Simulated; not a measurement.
# Predicting a coupling of CrI2 from a short series in isotropic strain

One exchange coupling of CrI2 was computed for several values of isotropic strain. Fit a simple law to all rows but one, and predict the row left out.

Program: an electronic-structure code. Level of theory: PBEsol with U = 3.5 eV on Cr d; plane-wave spin-polarised DFT, collinear, PAW, exchange couplings from one run's states; PAW set soft_1. Results are calculated unless marked as measured.

In doubt: couplings from runs with rigid moments are approximate, which bears on exchange couplings and what follows from them.

**1. Starting point**

It takes space group C2/m (No. 12, monoclinic). The conventional cell has a = 7.871 Å, b = 3.947 Å, c = 8.096 Å, α = 90.00°, β = 115.40°, γ = 90.00°. Cr has 6 I at 2.74 to 3.37 Å nearest. Nearest to I lie 3 Cr at 2.74 to 3.37 Å. Farther neighbours and most contacts between anions are not listed.

**2. The reference run**

input.yaml reads:

```yaml
crystal:
  lattice:
    - [7.870904, -3.946966, 0.0]
    - [7.870904, 0.0, 0.0]
    - [-3.472495, 0.0, 7.313896]
  atoms:
    - { symbol: Cr, position: [0.0, 0.0, 0.0], spin: 3.8 }
    - { symbol: Cr, position: [0.5, 0.0, 0.0], spin: -3.8 }
    - { symbol: I, position: [0.0, 0.276363, 0.776738] }
    - { symbol: I, position: [0.5, 0.276363, 0.776738] }
    - { symbol: I, position: [0.0, 0.723637, 0.223262] }
    - { symbol: I, position: [0.5, 0.723637, 0.223262] }
magnetization:
  spin_polarized: true
kpoints:
  mp_grid: { grid: [4, 8, 4] }
  band_path:
    path:
      - [0.0, 0.0, 0.0]
      - [-0.5, 0.0, 0.0]
      - [-0.5, 0.0, 0.5]
      - [0.0, 0.0, 0.5]
      - [0.0, 0.0, 0.0]
      - [-0.5, -0.5, 0.5]
      - [-1.0, -0.5, 0.5]
    npoints: 11
hamiltonian:
  xc: pbesol
  hubbard:
    sites: [{ species: Cr, l: d, u_eff: 3.5, starting_ns: occupation_matrices }]
  pseudopotentials: { kind: paw, paw: { folder: soft_1 }, xc_functional: pbe }
scf:
  occupations: { method: fermi_dirac, width: 0.05 }
  lower_state_search: "off"
output:
  write_bands: true
  eigenstates:
    nscf_kmesh: { grid: [4, 8, 4] }
    top_band: c96
    exchange_couplings: { magnetic: [{ species: Cr }], moments: rigid }
checkpoint:
  read: ground.run
```

Command:

```sh
$ dft run input.yaml --threads 4 --pin off --max-ram 8192MiB --backend cpu --events-out ev --progress --plain --runs-dir out
```

Numbers of over 12 decimals in the logs are rounded to 6 here.

The log of the run:

```text
[...]
k-point 0 ↑: bands = [... 44 lower, 4.2287, 4.2436, 4.3117, 4.6872, 6.7510, 8.4669, 8.4831, 9.1968, ... 11 higher]
  k-point 1 ↑: bands = [... 44 lower, 4.1498, 4.2139, 4.2590, 4.6777, 6.7342, 8.4986, 8.8736, 9.1780, ... 11 higher]
  k-point 2 ↑: bands = [... 44 lower, 4.0187, 4.1989, 4.2180, 4.6821, 6.7171, 8.5158, 9.1603, 9.2110, ... 11 higher]
  k-point 45 ↓: bands = [... 44 lower, 3.9350, 3.9574, 3.9797, 4.3137, 6.7565, 8.4359, 9.1864, 9.4403, ... 11 higher]
Occupation matrices written to <dir>
[key lines of the parts left out:]
SCF converged after 15 iterations
Magnetization: 0.0000 μB (48.0000 up, 48.0000 down)
Free energy (F): -36426.864204 eV
Fermi energy:    5.416348 eV
```

Elapsed: 2.3 min, on 4 threads of Arm Neoverse V1, shared host; peak memory 2.4 GiB; 9.1 min of CPU time.

The state is antiferromagnetic, the couplings are taken by the formula for rigid moments, and E = −Σ J_ij e_i·e_j over ordered pairs of unit vectors. The series follows the Cr–Cr pairs at 3.95 Å that are the strongest in this run. The other runs scale the cell and the atoms with it by 1 + ε, without relaxing, and converge the same order anew.

**3. The series**

| strain ε (%) | J (meV) | mean-field temperature (K) | largest moment (μB) | cheapest rotation on the mesh | gap |
| --- | --- | --- | --- | --- | --- |
| -4 | 0.7546 | 41.0 | 3.63 | negative | open |
| -2 | ? | ? | ? | ? | ? |
| -1 | 1.308 | 27.3 | 3.73 | negative | open |
| 0 | 1.404 | 24.7 | 3.76 | negative | open |
| +1 | 1.469 | 22.4 | 3.79 | negative | open |
| +2 | 1.505 | 20.4 | 3.82 | negative | open |
| +4 | 1.521 | 21.6 | 3.88 | negative | open |

The cheapest rotation is the lowest energy of a small turn of the moments; a negative one marks a state that is not the lowest by its couplings. Wanted: J at strain ε = -2 %.

**4. The fit**

J is a net of several terms, and no law is assured; as a first guess try a power of the distance, |J| ∝ d^(−n), a straight line of ln|J| against ln(1 + ε): ln|J| = a + b ln(1 + ε), with n = −b.

| x = ln(1 + ε) | y = ln\|J\| | x − x̄ | y − ȳ | fit |
| --- | --- | --- | --- | --- |
| -0.04082 | -0.2816 | -0.0438 | -0.538 | -0.1245 |
| -0.01005 | 0.2685 | -0.0131 | 0.0120 | 0.1429 |
| 0 | 0.3393 | -0.00302 | 0.0828 | 0.2303 |
| 0.009950 | 0.3846 | 0.00693 | 0.128 | 0.3168 |
| 0.01980 | 0.4088 | 0.0168 | 0.152 | 0.4024 |
| 0.03922 | 0.4194 | 0.0362 | 0.163 | 0.5711 |

With x̄ = 0.003017 and ȳ = 0.2565, least squares gives b = Σ(x − x̄)(y − ȳ)/Σ(x − x̄)² = 8.691 and a = ȳ − b x̄ = 0.2303. At x = -0.02020 the line gives y = 0.05471, so J = 1.06 meV.

**5. Outcome**

| Property | Result |
| --- | --- |
| J predicted by the fit | 1.06 meV |
| J of the withheld run | 1.17 meV |
| mean-field temperature of the withheld run | 30.3 K |
| largest moment of the withheld run | 3.70 μB |
| its cheapest rotation and gap | negative, open |

In words: The fit predicts 1.06 meV, and the withheld run gave 1.17 meV: a miss of 9.9 %. The line holds the rows used within 18 % of J, so the simple law is only rough over this range. No exponent is read from so poor a fit. In 7 of the 7 runs the program gave no Tyablikov temperature (state not lowest). In every row the state is not the lowest by its own couplings, so another order may lie lower. At -4 another pair is stronger than the one followed. Where the cheapest rotation is negative the state is not the lowest by its own couplings, or nearly so, and the mean-field temperature can be that of another order; the fit is made on J alone. At constrained moments the reference run gives 2.50 meV for these pairs.

What this leaves open: Leaving out the upper third of the empty bands moves the rigid couplings by up to 14 % in these runs, a measure of how firm the rows are. Computed site moments are counted inside spheres whose size follows the cell. Couplings at rigid moments can miss size and sign. Atoms were strained with the cell and not relaxed. Temperatures are mean-field values for classical spins, which lie above the model's own transition. Against total energies, these couplings put the other orders at 1.2 meV («ferro +», self-consistent 1.8) and 6.0 meV («antiferro q=(0,1/2,0) +−», self-consistent 9.4) a magnetic atom above «antiferro q=(1/2,1/2,0) +−» (free energies at a smearing of 0.05 eV; pairs out to 11.8 Å, the last 1 Å of which moves the sums by up to 0.19 meV; q in fractions of the reciprocal vectors of the smallest cell). The cell is a computed entry of a database, at its computed volume; whether it is the phase that this substance takes at low temperature was not checked, so the results belong to this structure alone. The program's own search for lower states was off in the run that this rests on.

[Logs and program files are shortened in this print: banners, set-up blocks, solver, clock and traceback lines can be left out without a mark of their own.]

[Logs are printed without paths, hosts, clocks, repeated set-up lines and the standing remarks that a program may print on its own settings, such as how far it seeks lower states.]

[Hosts, paths, dates, database ids (printed as entryN), source tags and the programs' standing remarks are cut or masked in the printed files.]

[Where a cell is said to come from a database of computed structures, the database is the Materials Project.]
